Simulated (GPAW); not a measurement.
Two runs on BaTe (Fm-3m).

The database entry behind the starting cell differs from later determinations by our own check (about 0.2 % short), so it need not match the best structure at ambient conditions.

```cif
data_structure
_symmetry_space_group_name_H-M 'P 1'
_symmetry_Int_Tables_number 1
_cell_length_a 4.9398
_cell_length_b 4.9398
_cell_length_c 4.9398
_cell_angle_alpha 60.000
_cell_angle_beta 60.000
_cell_angle_gamma 60.000
_cell_volume 85.24
loop_
_atom_site_label
_atom_site_type_symbol
_atom_site_fract_x
_atom_site_fract_y
_atom_site_fract_z
_atom_site_occupancy
Ba1 Ba 0.00000 0.00000 0.00000 1
Te2 Te 0.50000 0.50000 0.50000 1
```

The cell and positions come from the Crystallography Open Database and are kept as given unless a step says otherwise. Spin-orbit coupling is left out unless a run names it.

The first (GPAW, G0W0 on PBE, PAW, 4×4×4 mesh, 138 bands, screening to 80 eV, Godby-Needs plasmon pole) moved the gap on the mesh from 1.53 eV to 2.40 eV.

What gap does the second give (GPAW, G0W0 with rALDA vertex on PBE, PAW, 4×4×4 mesh, 64 bands, screening to 48 eV, Godby-Needs plasmon pole)?

2.38 eV, that is −0.02 eV from the first. 

These stock PAW sets were not made for GW; the filled d or f shell of Te lies in the frozen core, which bears on start and correction.

In the G0W0 with rALDA vertex run levels were corrected at 2 k points alone, so a gap called «on the mesh» is the least over those, and an edge elsewhere would be missed.

Measured cost of this study's runs, whether or not they are used above (GPAW, PBE, BaTe, 2 atoms, k-mesh 4×4×4, cutoff 450 eV), all on 4 MPI ranks of Arm Neoverse V1, shared host:

| run | bands | screening cutoff | frequencies | wall time |
| --- | --- | --- | --- | --- |
| states at fixed density | 148 | – | – | 16 s |
| GW | 138 | 80 eV | plasmon pole | 2.6 min |
| GW | 64 | 48 eV | plasmon pole | 40 s |

Each time is that of one step. Some steps read the files of earlier runs, which need not all be listed here.

[Paths, hosts, dates, memory and timing lines, banners, echoed tables and standing remarks are left out of the program output.]

[Logs are printed without paths, hosts, clocks, repeated set-up lines and the standing remarks that a program may print on its own settings, such as how far it seeks lower states.]

[Runs of the session that timed out or met a known fault of the program may be left out.]

[Hosts, paths, dates, database ids (printed as entryN), source tags and the programs' standing remarks are cut or masked in the printed files.]
